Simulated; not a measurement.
# SrCo2As2: which magnetic order is lowest

Aim: find out whether SrCo2As2 carries moments, and which collinear order costs least.

Calculated with an electronic-structure code; PBE; plane-wave spin-polarised DFT, collinear, default PAW files, self-consistent single point.

## 1. The structure

Symmetry: I4/mmm, No. 139, tetragonal system. Conventional cell: a = 3.982 Å, b = 3.982 Å, c = 11.449 Å, α = 90.00°, β = 90.00°, γ = 90.00°. Nearest to Sr lie 8 As at 3.29 Å and 8 Co at 3.49 Å. Nearest to Co lie 4 As at 2.30 Å and 4 Co at 2.82 Å and 4 Sr at 3.49 Å. Nearest to As lie 4 Co at 2.30 Å and 4 Sr at 3.29 Å. Farther neighbours are not listed.

Structure file:

```cif
data_structure
_symmetry_space_group_name_H-M 'P 1'
_symmetry_Int_Tables_number 1
_cell_length_a 6.3792
_cell_length_b 6.3792
_cell_length_c 6.3792
_cell_angle_alpha 143.632
_cell_angle_beta 143.632
_cell_angle_gamma 52.378
_cell_volume 90.75
loop_
_atom_site_label
_atom_site_type_symbol
_atom_site_fract_x
_atom_site_fract_y
_atom_site_fract_z
_atom_site_occupancy
Sr1 Sr 0.00000 0.00000 0.00000 1
Co2 Co 0.75000 0.25000 0.50000 1
Co3 Co 0.25000 0.75000 0.50000 1
As4 As 0.35135 0.35135 0.00000 1
As5 As 0.64865 0.64865 0.00000 1
```

## 2. Order 1, typed as ferro ++

The first start has every moment pointing the same way.

input.yaml reads:

```yaml
crystal:
  lattice:
    - [-1.9907572976, 1.9907572976, 5.7243631815]
    - [1.9907572976, -1.9907572976, 5.7243631815]
    - [1.9907572976, 1.9907572976, -5.7243631815]
  atoms:
    - { symbol: Sr, position: [0.0, 0.0, 0.0] }
    - { symbol: Co, position: [0.75, 0.25, 0.5], spin: 2.0 }
    - { symbol: Co, position: [0.25, 0.75, 0.5], spin: 2.0 }
    - { symbol: As, position: [0.35135471, 0.35135471, 0.0] }
    - { symbol: As, position: [0.64864529, 0.64864529, 0.0] }
magnetization:
  spin_polarized: true
kpoints:
  mp_grid: { grid: [12, 12, 12] }
hamiltonian:
  xc: pbe
scf:
  occupations: { method: fermi_dirac, width: 0.15 }
checkpoint:
  write: ground.run
  compress: false
  write_wavefunctions: false
  write_every: 100000
```

Run with:

```sh
dft run input.yaml --threads 4 --pin off --max-ram 8192MiB --backend cpu --events-out ev --progress --plain --runs-dir out
```

Numbers of over 12 decimals in the logs are rounded to 6 here.

Log:

```text
basis.fft_grid_basis auto: the FFT boxes are laid along the combinations [[1, 0, 1], [0, 1, 1], [0, 0, 1]] of the cell's own vectors, 3.982, 3.982 and 6.379 Å long. The dense box has 27×27×45 points. Along the cell's own vectors, as sized, it would have 45×45×45, 2.78 times as many. Of the 16 symmetry operations that the crystal satisfies within crystal.symmetry.tolerance (time reversal apart; of a slab, those that k [...]
band count auto-derived: 48 (N_el = 74.0; filled up to band 37; 47 by the electrons, moments and atoms)
Engine: dft, aarch64-unknown-linux-gnu
Pseudopotentials: kind: paw
Pseudopotential: Sr, paw, valence charge 10, recommended cutoff 420 eV (normal), Sr.paw
Pseudopotential: Co, paw, valence charge 17, recommended cutoff 420 eV (normal), Co.paw
Pseudopotential: As, paw, valence charge 15, recommended cutoff 420 eV (normal), As.paw
Functional definition: PBE
  parameter kappa = 0.804
  parameter beta = 0.066725
  exchange = pbe_x(kappa = kappa, mu = beta*pi^2/3)
  correlation = pbe_c(beta = beta)
Crystal: 5 atoms, lattice volume = 90.745 Å³
Basis set: ecut = 420 eV, 1807 PW (Γ), FFT grids on a1+a3, a2+a3, a3
Bands: 48, of which v1, the nominal top of the filled ones, is band 37 counted from 1 (36 counted from 0)
Symmetry: 16 space group operations
Space group: I4/mmm (ITA 139), of the structure as read, at distance tolerance 4.5e-5 Å
Magnetic group: BNS 139.531 (UNI 1191), of the structure as read, at distance tolerance 4.5e-5 Å
k-points: 163 of 1728
Non-local potential: Sr, projectors of the file, l = 0: 3, l = 1: 2, l = 2: 2
Non-local potential: Co, projectors of the file, l = 0: 3, l = 1: 2, l = 2: 3, l = 3: 1
Non-local potential: As, projectors of the file, l = 0: 2, l = 1: 2, l = 2: 3, l = 3: 1
PAW form: soft (Blöchl's): semilocal exchange-correlation on the pseudo side does not see the compensation charge
PAW one-centre angular grid: Sr, 110 points (default); XC on 64 Gauss nodes
PAW one-centre angular grid: Co, 590 points (default); XC on 64 Gauss nodes
PAW one-centre angular grid: As, 590 points (default); XC on 64 Gauss nodes
Initial density: superposition of atomic densities (chi_scale 0.1, normalization cell, long waves kept (reshape's long-wave potential 0.01 eV rms))
Starting moments: Σ|m| = 4 μB on 2 of 5 sites
Initial wavefunctions: pseudopotential atomic-orbital guess
Functional: x = pbe(κ = 0.804, μ = 0.219515), c = pbe(β = 0.066725)
SCF iter   1: F=—  HF=-23512.508573 eV  |F-HF|=—  |Δ(HF+E_count)|=         —  Δρ=1.17e-1 (↑1.17e-1 ↓2.17e-2)  dr2=1.17e1  dr2_m=2.71e0  M=2.006 μB ∫|m|=2.295 μB  β_m=0.30  ethr=3.10e-3  ⟨swp⟩=7.5  Hψ=68456  notcnv=0  defer=19
Mixer restart at iter 1: flushing history
preconditioner: auto → Kerker (q_TF=auto, 2.637 Å⁻¹)  [metal: Δε(μ)=0.001 eV  Ē_g=9.776 eV  σ=0.150 eV  W_gap=0.00  n_scr=32 (ndim 8)  ℏωp=23.4 eV  f_vac=0.000  D(μ)=5.60/eV (n_scr^D=54)]
spin=Collinear: Kerker preconditioning applied to the charge; magnetization (m = ρ↑ − ρ↓) channel mixes plain (no charge-response kernel on spin).
SCF iter   2: F=—  HF=-23509.130093 eV  |F-HF|=—  |Δ(HF+E_count)|=    3.38e0  Δρ=4.82e-2 (↑4.47e-2 ↓4.82e-2)  dr2=8.71e-1  dr2_m=1.67e0  M=1.873 μB ∫|m|=2.108 μB  β_m=0.37  ethr=3.10e-3  ⟨swp⟩=2.9  Hψ=35220  notcnv=0  defer=59
SCF iter   3: F=—  HF=-23510.206059 eV  |F-HF|=—  |Δ(HF+E_count)|=    1.08e0  Δρ=4.91e-2 (↑3.43e-2 ↓4.91e-2)  dr2=4.58e-1  dr2_m=1.38e0  M=1.506 μB ∫|m|=1.716 μB  β_m=0.42  ethr=1.18e-3  ⟨swp⟩=2.0  Hψ=24458  notcnv=0  defer=186
SCF iter   4: F=—  HF=-23511.291429 eV  |F-HF|=—  |Δ(HF+E_count)|=    1.09e0  Δρ=3.94e-2 (↑1.32e-2 ↓3.94e-2)  dr2=7.09e-1  dr2_m=5.39e-1  M=1.231 μB ∫|m|=1.389 μB  β_m=0.84  ethr=6.18e-4  ⟨swp⟩=2.0  Hψ=20813  notcnv=0  defer=199
SCF iter   5: F=—  HF=-23511.941472 eV  |F-HF|=—  |Δ(HF+E_count)|=   6.50e-1  Δρ=9.03e-3 (↑9.03e-3 ↓3.64e-3)  dr2=7.40e-2  dr2_m=7.74e-3  M=0.922 μB ∫|m|=1.012 μB  β_m=0.92  ethr=6.18e-4  ⟨swp⟩=2.8  Hψ=33233  notcnv=0  defer=275
SCF iter   6: F=—  HF=-23511.928833 eV  |F-HF|=—  |Δ(HF+E_count)|=   1.26e-2  Δρ=4.67e-3 (↑4.67e-3 ↓3.43e-3)  dr2=3.30e-2  dr2_m=4.14e-4  M=0.903 μB ∫|m|=0.989 μB  β_m=0.92  ethr=1.00e-4  ⟨swp⟩=2.0  Hψ=23510  notcnv=0  defer=272
SCF iter   7: F=—  HF=-23511.922267 eV  |F-HF|=—  |Δ(HF+E_count)|=   6.57e-3  Δρ=8.65e-4 (↑4.37e-4 ↓8.65e-4)  dr2=1.66e-3  dr2_m=7.87e-5  M=0.903 μB ∫|m|=0.986 μB  β_m=0.90  ethr=4.47e-5  ⟨swp⟩=2.0  Hψ=25564  notcnv=0  defer=272
SCF iter   8: F=—  HF=-23511.922176 eV  |F-HF|=—  |Δ(HF+E_count)|=   9.10e-5  Δρ=8.51e-4 (↑1.53e-4 ↓8.51e-4)  dr2=8.19e-4  dr2_m=1.42e-4  M=0.901 μB ∫|m|=0.984 μB  β_m=0.95  ethr=2.25e-6  ⟨swp⟩=1.9  Hψ=24824  notcnv=0  defer=272
SCF iter   9: F=—  HF=-23511.922151 eV  |F-HF|=—  |Δ(HF+E_count)|=   2.54e-5  Δρ=2.83e-4 (↑2.83e-4 ↓7.65e-5)  dr2=6.23e-5  dr2_m=1.87e-5  M=0.894 μB ∫|m|=0.977 μB  β_m=0.97  ethr=1.11e-6  ⟨swp⟩=2.0  Hψ=17950  notcnv=0  defer=272
SCF iter  10: F=—  HF=-23511.922141 eV  |F-HF|=—  |Δ(HF+E_count)|=   9.54e-6  Δρ=6.54e-5 (↑3.11e-5 ↓6.54e-5)  dr2=6.85e-6  dr2_m=3.01e-7  M=0.892 μB ∫|m|=0.974 μB  β_m=0.97  ethr=8.42e-8  ⟨swp⟩=2.0  Hψ=18383  notcnv=0  defer=272
SCF iter  11: F=—  HF=-23511.922141 eV  |F-HF|=—  |Δ(HF+E_count)|=   5.76e-7  Δρ=2.60e-5 (↑2.60e-5 ↓2.09e-5)  dr2=1.67e-6  dr2_m=1.61e-8  M=0.893 μB ∫|m|=0.975 μB  β_m=0.99  ethr=9.25e-9  ⟨swp⟩=2.0  Hψ=19881  notcnv=0  defer=272
SCF iter  12: F=—  HF=-23511.922141 eV  |F-HF|=—  |Δ(HF+E_count)|=   4.29e-8  Δρ=7.86e-6 (↑6.04e-6 ↓7.86e-6)  dr2=1.93e-7  dr2_m=1.22e-9  M=0.893 μB ∫|m|=0.974 μB  β_m=0.99  ethr=2.26e-9  ⟨swp⟩=2.0  Hψ=17589  notcnv=0  defer=272
SCF iter  13: F=—  HF=-23511.922141 eV  |F-HF|=—  |Δ(HF+E_count)|=   8.40e-9  Δρ=3.35e-6 (↑3.35e-6 ↓3.07e-6)  dr2=2.31e-8  dr2_m=2.08e-11  M=0.892 μB ∫|m|=0.974 μB  β_m=0.84  ethr=2.61e-10  ⟨swp⟩=2.3  Hψ=19842  notcnv=0  defer=272
SCF iter  14: F=-23511.922141 eV  HF=-23511.922141 eV  |F-HF|=2.79e-8  |Δ(HF+E_count)|=   1.43e-9  Δρ=3.21e-6 (↑2.67e-6 ↓3.21e-6)  dr2=3.09e-8  dr2_m=6.55e-11  M=0.892 μB ∫|m|=0.974 μB  ethr=3.13e-11  ⟨swp⟩=1.0  Hψ=43985  notcnv=0
SCF 1 converged in 14 iterations: F = -23511.922141 eV  dr2 = 3.09e-8
  greatest PAW one-centre occupation: 1.001 electrons in one spin orbital (limit 2), on the Co atom at site 2 (counted from 0), in its partial waves of l = 1
SCF converged after 14 iterations
Magnetization: 0.8925 μB (37.4462 up, 36.5538 down)
Absolute magnetization: 0.9748 μB (∫|ρ↑−ρ↓|, with the PAW one-centre terms)
Spin contamination: 0.0456 ħ² per cell (⟨S²⟩ above its minimum at these occupations)
Per-site moments (μB) at R_I (Å): [(0.00696982, 1.357015), (0.437104, 0.950506), (0.437104, 0.950506), (0.0019995, 0.950506), (0.0019995, 0.950506)]
Free energy (F): -23511.922141 eV
Harris-Foulkes:  -23511.922141 eV  (|F-HF|=2.79e-8)
Internal energy: -23511.645447 eV  (E = F + TS)
E sigma→0 (E₀):  -23511.783794 eV
Entropy (-TS):   -0.276693 eV (-55.339 meV/atom)
Fermi energy:    13.020983 eV
--- Per-component energies (eV) ---
  E_band       = -1116.283609
  E_kinetic    = 1366.681197
  E_local      = -13060.740951  (includes V_loc(G=0)·N_el)
  E_nonlocal   = -219.583772
  E_hartree    = 6050.467339
  E_xc         = -651.722803
  E_vxc        = -733.831972  (∫ρ·V_xc dr)
  E_paw        = -9404.342797  (= ΣΔE_a)
  E_vpaw       = -569.764149  (= ΣTr[D̂ρ^β])
  E_aug_tail   = 0.000224  (compensation charges beyond the density's cutoff)
  E_ewald      = -7592.403884
  E_smearing   = -0.276693  (= −TS)
  E_closure    = -0.000000  (closes the sum)
  Σ components = -23511.922141   (vs F -23511.922141, Δ=0.00e0)
```

Elapsed: 29 s, on 4 threads of Arm Neoverse V2, shared host; peak memory 1.1 GiB.

Reading the cycles: dr2 is the Hartree energy of the density residual (eV), the measure of convergence; HF is the Harris–Foulkes estimate of the energy, which meets the free energy F at convergence.

Site moment by atom:

| atom | site moment (μB) |
| --- | --- |
| Sr1 | 0.007 |
| Co2 | 0.437 |
| Co3 | 0.437 |
| As4 | 0.002 |
| As5 | 0.002 |

The run ends ferromagnetic, with moments up to 0.437 μB.

## 3. Start 2: antiferro +−

Opposed moments come next; the k mesh has the same density, so that energies compare.

input.yaml: that of step 2 with these lines changed.

```diff
@@ -8,3 +8,3 @@
     - { symbol: Co, position: [0.75, 0.25, 0.5], spin: 2.0 }
-    - { symbol: Co, position: [0.25, 0.75, 0.5], spin: 2.0 }
+    - { symbol: Co, position: [0.25, 0.75, 0.5], spin: -2.0 }
     - { symbol: As, position: [0.35135471, 0.35135471, 0.0] }
```

Log:

```text
[...]
Crystal: 5 atoms, lattice volume = 90.745 Å³
Basis set: ecut = 420 eV, 1807 PW (Γ), FFT grids on a1+a3, a2+a3, a3
Bands: 48, of which v1, the nominal top of the filled ones, is band 37 counted from 1 (36 counted from 0)
Symmetry: 8 space group operations
[...]
k-points: 163 of 1728 (time reversal used)
[...]
Starting moments: Σ|m| = 4 μB on 2 of 5 sites
Starting magnetic order: antiferromagnet; an inversion exchanges its spin sublattices: spin-degenerate at every k-point
[...]
SCF iter   1: F=—  HF=-23512.618044 eV  |F-HF|=—  |Δ(HF+E_count)|=         —  Δρ=9.20e-2 (↑9.20e-2 ↓9.20e-2)  dr2=1.22e1  dr2_m=3.67e0  M=0.000 μB ∫|m|=2.021 μB  β_m=0.30  ethr=3.10e-3  ⟨swp⟩=7.4  Hψ=68657  notcnv=0  defer=49
[...]
SCF iter  31: F=-23511.922141 eV  HF=-23511.922141 eV  |F-HF|=2.64e-8  |Δ(HF+E_count)|=  9.75e-10  Δρ=3.52e-6 (↑2.37e-6 ↓3.52e-6)  dr2=2.89e-8  dr2_m=2.87e-10  M=0.892 μB ∫|m|=0.974 μB  ethr=1.71e-11  ⟨swp⟩=1.0  Hψ=41241  notcnv=0
SCF 1 converged in 31 iterations: F = -23511.922141 eV  dr2 = 2.89e-8
[...]
at 1 of the mixer's solves, the last at iteration 12, it left a direction of its history that read negative out of its fit and stepped the other way along it
WARN: the starting moments were not kept: 1 of 2 ended reversed and 1 kept their direction, counting a site from 0.1 of the cell's largest site moment. The largest reversed, site 2 (counted from 0, in the order of the report's site_moments_mub), started with -2.0 μB and closes at +4.4e-1 μB in its sphere. The starting moments cancel, and the net magnetisation is 9.0e-1 μB in size, over 0.1 of its absolute magnetisati [...]
SCF converged after 31 iterations
Magnetization: 0.8925 μB (37.4462 up, 36.5538 down)
Absolute magnetization: 0.9748 μB (∫|ρ↑−ρ↓|, with the PAW one-centre terms)
[...]
Per-site moments (μB) at R_I (Å): [(0.00696982, 1.357015), (0.437111, 0.950506), (0.437101, 0.950506), (0.00199966, 0.950506), (0.00199966, 0.950506)]
Free energy (F): -23511.922141 eV
[...]
Internal energy: -23511.645450 eV  (E = F + TS)
E sigma→0 (E₀):  -23511.783795 eV
Entropy (-TS):   -0.276691 eV (-55.338 meV/atom)
Fermi energy:    13.020946 eV
[...]
```

The job ended after 2.1 min (4 threads; peak memory 1.1 GiB).

Site moment by atom:

| atom | site moment (μB) |
| --- | --- |
| Sr1 | 0.007 |
| Co2 | 0.437 |
| Co3 | 0.437 |
| As4 | 0.002 |
| As5 | 0.002 |

The run ends ferromagnetic, with moments up to 0.437 μB; some typed moments turned over.

## 4. Order 3, typed as antiferro q=(0,0,1/2) +−+−

Wavevectors q are in fractions of the reciprocal vectors of the first cell as typed.

The cell is doubled to 10 atoms to hold this order.

input.yaml, the sections that differ from step 3:

```yaml
crystal:
  lattice:
    - [-1.9907572976, 1.9907572976, 5.7243631815]
    - [1.9907572976, -1.9907572976, 5.7243631815]
    - [3.9815145952, 3.9815145952, -11.448726363]
  atoms:
    - { symbol: Sr, position: [0.0, 0.0, 0.0] }
    - { symbol: Sr, position: [0.0, 0.0, 0.5] }
    - { symbol: Co, position: [0.75, 0.25, 0.25], spin: 2.0 }
    - { symbol: Co, position: [0.75, 0.25, 0.75], spin: -2.0 }
    - { symbol: Co, position: [0.25, 0.75, 0.25], spin: 2.0 }
    - { symbol: Co, position: [0.25, 0.75, 0.75], spin: -2.0 }
    - { symbol: As, position: [0.35135471, 0.35135471, 0.0] }
    - { symbol: As, position: [0.35135471, 0.35135471, 0.5] }
    - { symbol: As, position: [0.64864529, 0.64864529, 0.0] }
    - { symbol: As, position: [0.64864529, 0.64864529, 0.5] }
kpoints:
  mp_grid: { grid: [12, 12, 6] }
# magnetization, hamiltonian, scf, checkpoint: as in step 3
```

Log:

```text
[...]
Crystal: 10 atoms, lattice volume = 181.490 Å³
Basis set: ecut = 420 eV, 3581 PW (Γ), FFT grids on a1+a2+a3, a2, −a1+a2
Bands: 96, of which v1, the nominal top of the filled ones, is band 74 counted from 1 (73 counted from 0)
Symmetry: 8 space group operations
[...]
k-points: 154 of 864
[...]
Starting moments: Σ|m| = 8 μB on 4 of 10 sites
[...]
Free energy (F): -47023.820742 eV
[...]
Internal energy: -47023.168574 eV  (E = F + TS)
E sigma→0 (E₀):  -47023.494658 eV
Entropy (-TS):   -0.652168 eV (-65.217 meV/atom)
Fermi energy:    13.035660 eV
[...]
[key lines of the parts left out:]
SCF converged after 16 iterations
Magnetization: 0.0000 μB (74.0000 up, 74.0000 down)
```

It took 2.7 min on 4 threads; peak memory 3.6 GiB; 11 min of CPU time.

Site moment by atom:

| atom | site moment (μB) |
| --- | --- |
| Sr1 | 0.000 |
| Sr2 | 0.000 |
| Co3 | 0.222 |
| Co4 | -0.222 |
| Co5 | 0.222 |
| Co6 | -0.222 |
| As7 | 0.000 |
| As8 | 0.000 |
| As9 | 0.000 |
| As10 | 0.000 |

The run ends antiferromagnetic, with moments up to 0.222 μB, 2.35 meV an atom above the first run in free energy.

## 5. Run 4 (antiferro q=(0,1/2,0) +−+−)

This order needs a doubled cell of 10 atoms.

This run holds the same structure in another cell (b 6.379 → 12.758 Å, c 12.758 → 6.379 Å).

input.yaml, the sections that differ from step 4:

```yaml
crystal:
  lattice:
    - [-1.9907572976, 1.9907572976, 5.7243631815]
    - [3.9815145952, -3.9815145952, 11.448726363]
    - [1.9907572976, 1.9907572976, -5.7243631815]
  atoms:
    - { symbol: Sr, position: [0.0, 0.0, 0.0] }
    - { symbol: Sr, position: [0.0, 0.5, 0.0] }
    - { symbol: Co, position: [0.75, 0.125, 0.5], spin: 2.0 }
    - { symbol: Co, position: [0.75, 0.625, 0.5], spin: -2.0 }
    - { symbol: Co, position: [0.25, 0.375, 0.5], spin: 2.0 }
    - { symbol: Co, position: [0.25, 0.875, 0.5], spin: -2.0 }
    - { symbol: As, position: [0.35135471, 0.175677355, 0.0] }
    - { symbol: As, position: [0.35135471, 0.675677355, 0.0] }
    - { symbol: As, position: [0.64864529, 0.324322645, 0.0] }
    - { symbol: As, position: [0.64864529, 0.824322645, 0.0] }
kpoints:
  mp_grid: { grid: [12, 6, 12] }
# magnetization, hamiltonian, scf, checkpoint: as in step 4
```

Log:

```text
basis.fft_grid_basis auto: the FFT boxes are laid along the combinations [[1, 0, 1], [0, 1, 2], [0, 0, 1]] of the cell's own vectors, 3.982, 7.963 and 6.379 Å long. The dense box has 27×54×45 points. Along the cell's own vectors, as sized, it would have 45×90×45, 2.78 times as many. Of the 4 symmetry operations that the crystal satisfies within crystal.symmetry.tolerance (time reversal apart; of a slab, those that ke [...]
band count auto-derived: 96 (N_el = 148.0; filled up to band 74; 94 by the electrons, moments and atoms)
Engine: dft, aarch64-unknown-linux-gnu
[...]
SCF iter  14: F=—  HF=-47023.819649 eV  |F-HF|=—  |Δ(HF+E_count)|=   4.19e-8  Δρ=1.56e-6 (↑1.56e-6 ↓1.56e-6)  dr2=1.62e-8  dr2_m=1.03e-10  M=0.000 μB ∫|m|=0.000 μB  β_m=1.00  ethr=4.20e-10  ⟨swp⟩=2.0  Hψ=28222  notcnv=0  defer=921
SCF iter  15: F=-47023.819649 eV  HF=-47023.819649 eV  |F-HF|=3.79e-8  |Δ(HF+E_count)|=   3.23e-9  Δρ=2.67e-6 (↑2.67e-6 ↓2.67e-6)  dr2=4.32e-8  dr2_m=6.95e-11  M=0.000 μB ∫|m|=0.000 μB  ethr=1.09e-11  ⟨swp⟩=1.0  Hψ=66003  notcnv=0
SCF 1 converged in 15 iterations: F = -47023.819649 eV  dr2 = 4.32e-8
[...]
```

Elapsed: 5 min, on 4 threads; peak memory 6.2 GiB.

The run was cut off at the time limit after its SCF loop had closed; no result of it is taken.

## 6. Energies of the orders

Lowest of the starts tried; no proof of the ground state; «order kept» is no where a typed moment turned over or fell under 0.15 μB. Ranking, by row:

| typed order | final state | order kept | energy over the lowest (meV an atom) | energy (meV a magnetic atom) | largest moment (μB) | net moment (μB a cell) | atoms |
| --- | --- | --- | --- | --- | --- | --- | --- |
| antiferro +- | ferromagnetic | no | 0 | 0 | 0.437 | 0.892 | 5 |
| ferro ++ | ferromagnetic | yes | 0 | 0 | 0.437 | 0.892 | 5 |
| antiferro q=(0,0,1/2) +-+- | antiferromagnetic | yes | 2.354 | 5.885 | 0.222 | 0 | 10 |

## 7. Results

| Item | Value |
| --- | --- |
| lowest state found | ferromagnetic (typed antiferro +−) |
| largest site moment in that state | 0.437 μB |
| net moment a cell in that state | 0.89 μB |
| next state | antiferromagnetic, 5.88 meV a magnetic atom higher |

What this shows: Of the runs that finished, the ferromagnetic state from the start «antiferro +−» lies lowest, with moments up to 0.437 μB, 5.9 meV a magnetic atom below the next, an antiferromagnetic state. 1 of 3 starts lost or turned typed moments, so their energies belong to the state reached, not the one typed. Not in the ranking, since the run did not finish: «antiferro q=(0,1/2,0) +−+−». These are free energies at a smearing of 0.15 eV.

To bear in mind: Only free energies at a smearing of 0.15 eV are compared; with states at the Fermi level the differences shift at zero width. Only the starts of this study were tried; further patterns, canted and longer-period orders are not in the ranking. The cell is a computed entry of a database, at its computed volume; whether it is the phase that this substance takes at low temperature was not checked, so the results belong to this structure alone.

[Logs and program files are shortened in this print: banners, set-up blocks, solver, clock and traceback lines can be left out without a mark of their own.]

[Logs are printed without paths, hosts, clocks, repeated set-up lines and the standing remarks that a program may print on its own settings, such as how far it seeks lower states.]

[Hosts, paths, dates, database ids (printed as entryN), source tags and the programs' standing remarks are cut or masked in the printed files.]

[Where a cell is said to come from a database of computed structures, the database is the Materials Project.]
